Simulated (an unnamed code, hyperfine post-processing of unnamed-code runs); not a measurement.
**Hyperfine shifts in VF3 from spin-polarised DFT**

Wanted: contact shifts and dipolar anisotropies of 19F in paramagnetic VF3 at 320 K.

Method: DFT, PBEsol+U, plane-wave PAW, default files (PAW set soft_2), collinear spin, scalar-relativistic, in the unnamed code.

### Step 1. Starting point

Symmetry: P-1, No. 2, triclinic system. Conventional cell: a = 5.052 Å, b = 5.059 Å, c = 5.302 Å, α = 62.15°, β = 62.09°, γ = 60.49°. Nearest to V lie 6 F at 1.92 to 1.96 Å. Nearest to V lie 6 F at 1.92 to 1.97 Å. F has 2 V at 1.92 to 1.96 Å nearest. Nearest to F lie 2 V at 1.93 to 1.95 Å. F has 2 V at 1.92 to 1.97 Å nearest. Farther neighbours and most contacts between anions are not listed.

The cell is a computed entry of the Materials Project; it need not be the form that is stable at ambient conditions. The atoms were relaxed beforehand at this level of theory at fixed cell, with all moments parallel.

### Step 2. All moments parallel

With all V moments parallel, the spin density at each nucleus is that of the fully magnetised paramagnet. A Hubbard U holds the open shell closer to the ion than the plain functional does, which changes how much spin reaches the ligands.

Input file input.yaml:

```yaml
crystal:
  lattice:
    - [5.0519641509, 0.0, 0.0]
    - [2.4921548904, 4.402230155, 0.0]
    - [2.481607343, 1.4412332161, 4.4586518345]
  atoms:
    - { symbol: V, position: [0.0, 0.0, 0.0], spin: 2.0 }
    - { symbol: V, position: [0.5, 0.5, 0.5], spin: 2.0 }
    - { symbol: F, position: [0.6257117647, 0.256951673, 0.2469365677] }
    - { symbol: F, position: [0.1311020553, 0.3702661238, 0.7486603412] }
    - { symbol: F, position: [0.2428342543, 0.8760823874, 0.2518858375] }
    - { symbol: F, position: [0.3742882353, 0.743048327, 0.7530634323] }
    - { symbol: F, position: [0.8688979447, 0.6297338762, 0.2513396588] }
    - { symbol: F, position: [0.7571657457, 0.1239176126, 0.7481141625] }
magnetization:
  spin_polarized: true
kpoints:
  mp_grid: { grid: [5, 5, 5] }
scf:
  lower_state_search: "off"
  occupations: { method: fermi_dirac, width: 0.02 }
hamiltonian:
  xc: pbesol
  hubbard: [{ species: V, l: d, u_eff: 3.25 }]
output:
  efg: { contact_densities: true, quadrupole_moments_barn: { V: -0.052 } }
  forces: false
  write_density: true
  write_potential: true
  elf: true
  volumetric_format: npy
```

Launch:

```
$ dft run input.yaml --threads 4 --pin off --max-ram 8192MiB --backend cpu --events-out ev --progress --plain --runs-dir out
```

Numbers of over 12 decimals in the logs are rounded to 6 here.

Log:

```text
[a pick of lines, long numbers rounded; other set-up, energy and force rows are left out]
Functional definition: PBEsol
Crystal: 8 atoms, lattice volume = 99.160 Å³
Basis set: ecut = 420 eV, 1925 PW (Γ)
Symmetry: 2 space group operations
Magnetic group: BNS 2.4 (UNI 4), of the structure as read, at distance tolerance 4.6e-5 Å
k-points: 63 of 125
Functional: x = pbesol(κ = 0.804, μ = 0.123457), c = pbesol(β = 0.046)
SCF iter   1: F=—  HF=-10582.831120 eV  |F-HF|=—  |Δ(HF+E_count)|=         —  Δρ=1.71e-1 (↑1.71e-1 ↓1.06e-1)  dr2=8.21e1  dr2_m=1.14e0  M=4.000 μB ∫|m|=5.785 μB  β_m=1.00  ethr=3.10e-3  ⟨swp⟩=6.9  Hψ=20637  notcnv=0
preconditioner: auto → Kerker (q_TF=auto, 2.562 Å⁻¹)  [metal: Δε(μ)=0.001 eV  Ē_g=10.451 eV  σ=0.020 eV  W_gap=0.01  n_scr=26 (ndim 8)  ℏωp=26.9 eV  f_vac=0.079  D(μ)=6.41/eV (n_scr^D=58)]
SCF iter   2: F=—  HF=-10573.747861 eV  |F-HF|=—  |Δ(HF+E_count)|=    9.08e0  Δρ=3.55e-2 (↑3.55e-2 ↓2.05e-2)  dr2=2.03e0  dr2_m=2.20e-1  M=4.000 μB ∫|m|=4.728 μB  β_m=0.30  ethr=3.10e-3  ⟨swp⟩=3.0  Hψ=12777  notcnv=0  defer=414
SCF iter   3: F=—  HF=-10574.144156 eV  |F-HF|=—  |Δ(HF+E_count)|=   3.96e-1  Δρ=2.75e-2 (↑2.75e-2 ↓1.49e-2)  dr2=1.23e0  dr2_m=1.55e-1  M=4.000 μB ∫|m|=4.675 μB  β_m=0.30  ethr=2.99e-3  ⟨swp⟩=2.1  Hψ=6877  notcnv=0  defer=408
SCF iter   4: F=—  HF=-10574.372797 eV  |F-HF|=—  |Δ(HF+E_count)|=   2.29e-1  Δρ=1.46e-2 (↑1.26e-2 ↓1.46e-2)  dr2=2.21e-1  dr2_m=1.04e-1  M=4.000 μB ∫|m|=4.581 μB  β_m=0.30  ethr=1.81e-3  ⟨swp⟩=2.5  Hψ=9792  notcnv=0  defer=408
SCF iter   5: F=—  HF=-10574.636623 eV  |F-HF|=—  |Δ(HF+E_count)|=   2.64e-1  Δρ=1.72e-2 (↑1.72e-2 ↓8.14e-3)  dr2=1.23e-1  dr2_m=1.24e-1  M=4.000 μB ∫|m|=4.493 μB  β_m=0.30  ethr=3.25e-4  ⟨swp⟩=2.4  Hψ=7398  notcnv=0  defer=408
SCF iter   6: F=—  HF=-10574.939219 eV  |F-HF|=—  |Δ(HF+E_count)|=   3.03e-1  Δρ=1.73e-2 (↑1.73e-2 ↓6.74e-3)  dr2=1.30e-1  dr2_m=1.15e-1  M=4.000 μB ∫|m|=4.397 μB  β_m=0.30  ethr=1.81e-4  ⟨swp⟩=3.2  Hψ=9778  notcnv=0  defer=404
SCF iter   7: F=—  HF=-10575.194535 eV  |F-HF|=—  |Δ(HF+E_count)|=   2.55e-1  Δρ=1.44e-2 (↑1.44e-2 ↓5.65e-3)  dr2=7.77e-2  dr2_m=8.18e-2  M=4.000 μB ∫|m|=4.341 μB  β_m=0.30  ethr=1.81e-4  ⟨swp⟩=2.6  Hψ=7289  notcnv=0  defer=345
SCF iter   8: F=—  HF=-10575.371340 eV  |F-HF|=—  |Δ(HF+E_count)|=   1.77e-1  Δρ=7.75e-3 (↑7.75e-3 ↓7.45e-3)  dr2=1.90e-2  dr2_m=4.51e-2  M=4.000 μB ∫|m|=4.316 μB  β_m=1.00  ethr=1.14e-4  ⟨swp⟩=2.8  Hψ=11400  notcnv=0  defer=346
SCF iter   9: F=—  HF=-10575.482938 eV  |F-HF|=—  |Δ(HF+E_count)|=   1.12e-1  Δρ=2.27e-3 (↑2.27e-3 ↓1.60e-3)  dr2=2.68e-3  dr2_m=1.93e-3  M=4.000 μB ∫|m|=4.250 μB  β_m=0.30  ethr=2.80e-5  ⟨swp⟩=2.6  Hψ=11044  notcnv=0  defer=342
SCF iter  10: F=—  HF=-10575.544095 eV  |F-HF|=—  |Δ(HF+E_count)|=   6.12e-2  Δρ=1.81e-3 (↑1.81e-3 ↓1.51e-3)  dr2=5.05e-4  dr2_m=2.23e-3  M=4.000 μB ∫|m|=4.221 μB  β_m=0.30  ethr=3.94e-6  ⟨swp⟩=2.3  Hψ=9474  notcnv=0  defer=342
[...]
SCF iter  23: F=—  HF=-10575.629509 eV  |F-HF|=—  |Δ(HF+E_count)|=   1.49e-5  Δρ=5.36e-5 (↑5.36e-5 ↓1.35e-5)  dr2=1.53e-6  dr2_m=5.92e-7  M=4.000 μB ∫|m|=4.135 μB  β_m=1.00  ethr=2.57e-9  ⟨swp⟩=2.2  Hψ=9638  notcnv=0  defer=339
SCF iter  24: F=—  HF=-10575.629523 eV  |F-HF|=—  |Δ(HF+E_count)|=   1.34e-5  Δρ=5.69e-5 (↑5.69e-5 ↓1.29e-5)  dr2=1.61e-6  dr2_m=6.91e-7  M=4.000 μB ∫|m|=4.135 μB  β_m=0.55  ethr=2.25e-9  ⟨swp⟩=2.0  Hψ=9505  notcnv=0  defer=339
SCF iter  25: F=—  HF=-10575.629541 eV  |F-HF|=—  |Δ(HF+E_count)|=   1.81e-5  Δρ=3.93e-5 (↑3.93e-5 ↓7.63e-6)  dr2=9.20e-7  dr2_m=3.27e-7  M=4.000 μB ∫|m|=4.135 μB  β_m=0.74  ethr=2.25e-9  ⟨swp⟩=2.5  Hψ=9592  notcnv=0  defer=339
SCF iter  26: F=—  HF=-10575.629560 eV  |F-HF|=—  |Δ(HF+E_count)|=   1.86e-5  Δρ=6.18e-5 (↑6.18e-5 ↓6.81e-6)  dr2=1.58e-6  dr2_m=8.33e-7  M=4.000 μB ∫|m|=4.135 μB  β_m=0.56  ethr=1.35e-9  ⟨swp⟩=3.1  Hψ=12087  notcnv=0  defer=339  recentre
SCF iter  27: F=—  HF=-10575.629564 eV  |F-HF|=—  |Δ(HF+E_count)|=   4.53e-6  Δρ=2.11e-5 (↑2.11e-5 ↓6.47e-6)  dr2=2.65e-7  dr2_m=8.76e-8  M=4.000 μB ∫|m|=4.135 μB  β_m=0.92  ethr=1.35e-9  ⟨swp⟩=2.0  Hψ=9424  notcnv=0  defer=339
SCF iter  28: F=—  HF=-10575.629571 eV  |F-HF|=—  |Δ(HF+E_count)|=   7.38e-6  Δρ=2.00e-5 (↑2.00e-5 ↓5.42e-6)  dr2=1.71e-7  dr2_m=8.35e-8  M=4.000 μB ∫|m|=4.135 μB  β_m=0.96  ethr=3.89e-10  ⟨swp⟩=3.2  Hψ=13499  notcnv=0  defer=339
SCF iter  29: F=—  HF=-10575.629572 eV  |F-HF|=—  |Δ(HF+E_count)|=   5.64e-7  Δρ=1.13e-5 (↑1.13e-5 ↓2.10e-6)  dr2=8.40e-8  dr2_m=2.55e-8  M=4.000 μB ∫|m|=4.135 μB  β_m=0.98  ethr=1.47e-10  ⟨swp⟩=8.0  Hψ=20145  notcnv=0
SCF iter  30: F=—  HF=-10575.629572 eV  |F-HF|=—  |Δ(HF+E_count)|=   2.85e-7  Δρ=1.00e-5 (↑1.00e-5 ↓2.20e-6)  dr2=5.55e-8  dr2_m=2.11e-8  M=4.000 μB ∫|m|=4.135 μB  β_m=0.99  ethr=1.23e-10  ⟨swp⟩=4.0  Hψ=15387  notcnv=0
SCF iter  31: F=-10575.629573 eV  HF=-10575.629572 eV  |F-HF|=6.53e-8  |Δ(HF+E_count)|=   1.87e-7  Δρ=9.24e-6 (↑9.24e-6 ↓1.21e-6)  dr2=3.98e-8  dr2_m=1.89e-8  M=4.000 μB ∫|m|=4.135 μB  β_m=0.99  ethr=8.16e-11  ⟨swp⟩=2.0  Hψ=10422  notcnv=0
SCF iter  32: F=-10575.629573 eV  HF=-10575.629573 eV  |F-HF|=3.59e-8  |Δ(HF+E_count)|=   5.10e-7  Δρ=8.47e-6 (↑8.47e-6 ↓2.85e-6)  dr2=4.08e-8  dr2_m=1.43e-8  M=4.000 μB ∫|m|=4.135 μB  ethr=5.86e-11  ⟨swp⟩=1.9  Hψ=17054  notcnv=0
SCF 1 converged in 32 iterations: F = -10575.629573 eV  dr2 = 4.08e-8
SCF converged after 32 iterations
Magnetization: 4.0000 μB (36.0000 up, 32.0000 down)
Absolute magnetization: 4.1417 μB (∫|ρ↑−ρ↓|, with the PAW one-centre terms)
Per-site moments (μB) at R_I (Å): [(1.525174, 0.790838), (1.527611, 0.792361), (0.00181033, 0.792361), (0.00605055, 0.797634), (0.00296479, 0.790838), (0.00181033, 0.792361), (0.00605055, 0.797634), (0.00296479, 0.790838)]
Free energy (F): -10575.629573 eV
Fermi energy:    5.668717 eV
--- PAW observables at the nuclei: V_zz in 10²¹ V/m², potentials from the cell's mean, atoms counted from 1 ---
  atom   1  V  V_zz =    -8.125943   η = 0.7996   by run symmetry: allowed   C_q = +10.2172 MHz
            electrostatic potential = -2685.000334 V   contact ρ = 65836.033217 e/Å³   contact ρ_s (e/Å³): all electrons -1.824341, valence +1.550033
  atom   2  V  V_zz =    -8.316086   η = 0.7414   by run symmetry: allowed   C_q = +10.4563 MHz
            electrostatic potential = -2685.001371 V   contact ρ = 65836.045586 e/Å³   contact ρ_s (e/Å³): all electrons -1.824183, valence +1.549585
  atom   3  F  V_zz =   +10.164745   η = 0.1012   by run symmetry: allowed
            electrostatic potential = -735.574177 V   contact ρ = 3108.922431 e/Å³   contact ρ_s (e/Å³): all electrons -0.064052, valence -0.065527
  atom   4  F  V_zz =   +10.347470   η = 0.0322   by run symmetry: allowed
            electrostatic potential = -735.620959 V   contact ρ = 3108.888514 e/Å³   contact ρ_s (e/Å³): all electrons -0.089634, valence -0.083738
  atom   5  F  V_zz =   +10.094080   η = 0.0682   by run symmetry: allowed
            electrostatic potential = -735.617113 V   contact ρ = 3108.939166 e/Å³   contact ρ_s (e/Å³): all electrons -0.061209, valence -0.060234
  atom   6  F  V_zz =   +10.164745   η = 0.1012   by run symmetry: allowed
            electrostatic potential = -735.574177 V   contact ρ = 3108.922431 e/Å³   contact ρ_s (e/Å³): all electrons -0.064052, valence -0.065527
  atom   7  F  V_zz =   +10.347470   η = 0.0322   by run symmetry: allowed
            electrostatic potential = -735.620959 V   contact ρ = 3108.888514 e/Å³   contact ρ_s (e/Å³): all electrons -0.089634, valence -0.083738
  atom   8  F  V_zz =   +10.094080   η = 0.0682   by run symmetry: allowed
            electrostatic potential = -735.617113 V   contact ρ = 3108.939166 e/Å³   contact ρ_s (e/Å³): all electrons -0.061209, valence -0.060234
--- Band table (eV; the first three rows and the last of 126) ---
  k-point 0 ↑: bands = ["-60.1566", "-60.1516", "-34.3413", "-34.2857", "-34.1707", "-34.1614", "-33.8550", "-33.8423", "-18.4959", "-17.8349", "-17.8031", "-17.6224", "-17.5802", "-17.5610", "-1.8485", "-1.6189", "-1.5271", "-1.1698", "-1.0680", "-0.8115", "-0.5771", "-0.5520", "-0.2679", "0.8661", "1.3078", "1.4705", "1.4811", "1.6154", "1.6410", "1.6454", "1.6910", "1.7451", "3.3756", "3.4750", "4.6275", "4.8333", "6.4894", "7.2628", "7.8501", "7.9707", "9.9652", "10.0371", "10.3793", "15.7930"]
  k-point 1 ↑: bands = ["-60.1562", "-60.1520", "-34.3360", "-34.2910", "-34.1697", "-34.1610", "-33.8559", "-33.8432", "-18.4162", "-17.8122", "-17.7808", "-17.7018", "-17.6124", "-17.5843", "-1.6633", "-1.5276", "-1.4501", "-0.9996", "-0.9198", "-0.7350", "-0.6418", "-0.6131", "-0.4233", "0.9571", "1.0643", "1.1026", "1.1941", "1.4347", "1.5225", "1.5501", "1.7066", "1.7555", "3.6836", "3.7552", "4.6392", "4.8082", "6.5741", "7.1779", "8.0179", "8.1230", "9.7602", "9.8088", "10.8520", "15.0876"]
  k-point 2 ↑: bands = ["-60.1552", "-60.1529", "-34.3221", "-34.3049", "-34.1681", "-34.1604", "-33.8572", "-33.8445", "-18.2031", "-17.9308", "-17.7512", "-17.7210", "-17.6742", "-17.6441", "-1.2988", "-1.2541", "-1.2159", "-0.9423", "-0.9215", "-0.7850", "-0.4616", "-0.3642", "-0.3374", "0.2877", "0.3748", "0.4308", "1.1629", "1.3337", "1.5254", "1.5378", "1.6492", "1.6666", "4.1945", "4.2419", "4.5384", "4.6330", "6.7552", "6.9753", "8.5134", "8.5785", "9.1993", "9.2349", "12.0846", "13.6271"]
  k-point 62 ↓: bands = ["-58.2241", "-58.2230", "-32.7866", "-32.7777", "-32.3528", "-32.3127", "-31.5645", "-31.5227", "-18.0580", "-17.9653", "-17.7031", "-17.6864", "-17.6494", "-17.6349", "-1.4195", "-1.2019", "-0.9325", "-0.5843", "-0.4490", "-0.2896", "-0.1892", "-0.0379", "0.1837", "0.5811", "0.7982", "0.8628", "1.3117", "1.4254", "1.5630", "1.6492", "1.6829", "1.7194", "8.1011", "8.1419", "9.1849", "9.2756", "9.3318", "9.4228", "9.6361", "9.7620", "10.4098", "10.4306", "13.5440", "14.0252"]
Occupation matrices written to <dir>
```

Wall time 47 s (4 threads of Arm Neoverse N1, shared host); peak memory 0.79 GiB.

The cell holds 4.00 μB on 2 V, so S = 1.00. The contact field is B = (2μ₀/3) μB ρ_s, 7.769 T for 1 e/Å³, and A_iso = γB/(2πS) sums over all ions. The valence part leaves out the polarisation of the shells that the files keep in the core (H has none; for Li and Na most or all inner electrons count as valence):

```csv
site,atom,atoms in cell,links to V,field (T),valence part (T),A_iso (MHz)
F(1),3,2,bonded to 2 V at 1.92 to 1.96 Å,-0.498,-0.509,-19.9
F(2),4,2,bonded to 2 V at 1.93 to 1.95 Å,-0.696,-0.651,-27.9
F(3),5,2,bonded to 2 V at 1.92 to 1.97 Å,-0.476,-0.468,-19.1
```

Spin density in the ab plane at fractional z = 0.247, with atoms of F within 0.2 Å of it.

Ten even steps from '_' (-1.66 × 1e-2 e/Å³) to '@' (6.31 × 1e-2 e/Å³), each cell a mean:
```
--::::@@++::::::::::==##**==
--::..::....::::::::--==++==
==--::::....::----::::::----
----::::::::--++++::::--....
::::::::::--==****==::--____
::::::::::--==++++--::__==@@
--::::::::::--==----::::::**
::::::::::::::::::----::::::
::::::::::::::....::::::::::
::::::::::::::++--..::::::::
::::::::::::::==**..::::::::
::::::::::::::::::__::::::::
::::::::::::::::....::--====
--::::--::::::::::::==++++==
```
Columns run along a (5.1 Å), rows up along b (5.1 Å). Atoms in or near the plane, at fractional coordinates: F at (0.63, 0.26), F at (0.24, 0.88), F at (0.87, 0.63).

### Step 3. Reversing single moments

Above the ordering point the moments are not free: their couplings set the Weiss constant, which scales every shift. Reversing one ion measures these couplings, and shows at once how much of each shift that ion sends.

input.yaml, as its differences from that of step 2:

```diff
@@ -6,4 +6,4 @@
   atoms:
-    - { symbol: V, position: [0.0, 0.0, 0.0], spin: 2.0 }
-    - { symbol: V, position: [0.5, 0.5, 0.5], spin: 2.0 }
+    - { symbol: V, position: [0.0, 0.0, 0.0], spin: -1.5 }
+    - { symbol: V, position: [0.5, 0.5, 0.5], spin: 1.5 }
     - { symbol: F, position: [0.6257117647, 0.256951673, 0.2469365677] }
@@ -27,5 +27 @@
   forces: false
-  write_density: true
-  write_potential: true
-  elf: true
-  volumetric_format: npy
```

Log:

```text
[a pick of lines, long numbers rounded; other set-up, energy and force rows are left out]
[...]
atom   1  V  V_zz =    +8.272514   η = 0.7113   by run symmetry: allowed   C_q = -10.4015 MHz
[...]
atom   2  V  V_zz =    +8.120993   η = 0.7993   by run symmetry: allowed   C_q = -10.2110 MHz
[...]
atom   3  F  V_zz =   +10.284208   η = 0.0681   by run symmetry: allowed
[...]
atom   4  F  V_zz =   +10.326775   η = 0.0642   by run symmetry: allowed
[...]
atom   5  F  V_zz =   +10.222431   η = 0.0642   by run symmetry: allowed
[...]
atom   6  F  V_zz =   +10.284208   η = 0.0681   by run symmetry: allowed
[...]
atom   7  F  V_zz =   +10.326775   η = 0.0642   by run symmetry: allowed
[...]
atom   8  F  V_zz =   +10.222431   η = 0.0642   by run symmetry: allowed
[...]
Occupation matrices written to <dir>
```

It took 37 s on 4 threads; peak memory 0.77 GiB.

The parallel state has -10575.6296 eV at zero smearing. Each flip reverses one ion with all its periodic images. It gives an energy and, by half the change of the contact field, the share of that set of ions in each shift at 320 K (ppm; atoms of one site can get unlike shares):

```csv
atom reversed,energy (eV),change (meV),F(1),F(2),F(3)
V1,-10575.6067,22.9,-809,-1010,-507
V2,-10575.6067,22.9,-584,-939,-824
```

In mean-field theory Θ = ΔE (S + 1) / (6 S k_B), as a plain mean over the flips, not weighted by how often each ion occurs: Θ = 89 K. Couplings between an ion and its own images are missing, but in this cell they lie beyond the nearest magnetic neighbours. Θ = 0 is used for the shifts.

### Step 4. Other levels of theory

Spin transfer to the ligands hangs on how far the functional delocalises the open shell, so other levels show how much the fields depend on it.

Contact fields (T) with all moments parallel; times on 4 threads of Arm Neoverse N1, shared host. Each level takes the cutoff that its files ask for.

```csv
level,moment (μB),time,F(1),F(2),F(3)
PBEsol +U V 3.25 eV,4.00,47 s,-0.498,-0.696,-0.476
PBEsol (gap closed),4.00,20 s,-0.399,-0.369,-0.363
r2SCAN,4.00,1.7 min,0.363,0.145,0.531
```

### Step 5. From fields to shifts

The shift is δ = B · g μB (S + 1) / (3 k_B (T − Θ)) with g = 2; at 320 K and Θ = 0 K one tesla gives 2799 ppm. The anisotropy is a sum over point dipoles on the V ions, scaled alike; on atoms bound to V, spin in their own p shell adds an anisotropy that this leaves out.

```csv
site,nucleus,δ_iso (ppm),with the calculated Θ,reduced anisotropy (ppm),asymmetry
F(1),19F,-1390,-1930,2220,0.15
F(2),19F,-1950,-2690,2230,0.14
F(3),19F,-1330,-1840,2210,0.15
```

The reduced anisotropy is δ_zz − δ_iso, with zz the principal value farthest from δ_iso. The Weiss constant adds its own doubt: exchange couplings from semilocal functionals with a U can miss even their sign, and a Θ lower by 100 K would lower every shift by 24 %.

19F MAS at 9.4 T (376.7 MHz), 60 kHz, 320 K; contact and dipolar shift alone, no orbital or quadrupolar part; the isotropic lines and the strongest sidebands, 30 of 78 lines. Lines of the NMR spectrum (strongest = 100):

```csv
position (ppm),label,intensity
-3063.9,F(2) -7,58
-2904.7,F(2) -6,100
-2745.4,F(2) -5,92
-2586.1,F(2) -4,70
-2507.7,F(1) -7,57
-2445.8,F(3) -7,55
-2426.9,F(2) -3,41
-2348.4,F(1) -6,99
-2286.6,F(3) -6,98
-2267.6,F(2) -2,31
-2189.1,F(1) -5,92
-2127.3,F(3) -5,94
-2108.3,F(2) -1,32
-2029.9,F(1) -4,71
-1968.1,F(3) -4,71
-1949.1,F(2) centre,45
-1870.6,F(1) -3,42
-1808.8,F(3) -3,44
-1711.3,F(1) -2,31
-1649.5,F(3) -2,31
-1552.1,F(1) -1,33
-1490.3,F(3) -1,33
-1471.3,F(2) +3,33
-1392.8,F(1) centre,45
-1331.0,F(3) centre,45
-993.5,F(2) +6,32
-915.0,F(1) +3,33
-853.2,F(3) +3,33
-437.2,F(1) +6,32
-375.4,F(3) +6,32
```

### Step 6. Outcome

| Item | Value |
| --- | --- |
| spin of V | 1.00 |
| Weiss constant, mean field (rough, not used) | 89 K |
| 19F contact shift at 320 K, Θ = 0 K | -1390, -1950, -1330 ppm |

At 320 K the V moments shift 19F on F(1) by -1390 ppm, 19F on F(2) by -1950 ppm and 19F on F(3) by -1330 ppm, scaled with a pure Curie law. No measured Weiss constant is at hand, and the one from single flips is too rough to scale with, so the shifts are given for a pure Curie law; each 30 K of Θ would move them by about 9 %. The calculated Θ of 89 K would multiply them by 1.38. Over the levels shown that keep the moment and carry no mark, the field at F(1) runs from -0.498 T (PBEsol +U V 3.25 eV) to 0.363 T (r2SCAN); among the sites in the table it changes sign at F(1), F(2) and F(3). On F(1), F(2) and F(3) the levels differ even in sign, so neither size nor sign of that shift is settled. 2 further runs of this session (trial settings, or flips that did not finish) are not shown. All this holds only well above the ordering temperature and the strongest exchange, neither of which is computed. The orbital (chemical) shift and the pseudocontact shift from g anisotropy are not included. The moment is taken as spin only; V in this state can carry an orbital part, which tends to lower the real effective moment. For anions bound to the magnetic ion the point-dipole anisotropy lacks the spin in their own p orbitals, and their lines are broad and relax fast. The dipole sum is for a spherical crystallite; bulk susceptibility, which broadens real lines, is left out.

[Logs are printed without paths, hosts, clocks, repeated set-up lines and the standing remarks that a program may print on its own settings, such as how far it seeks lower states.]

[Hosts, paths, dates, database ids (printed as entryN), source tags and the programs' standing remarks are cut or masked in the printed files.]
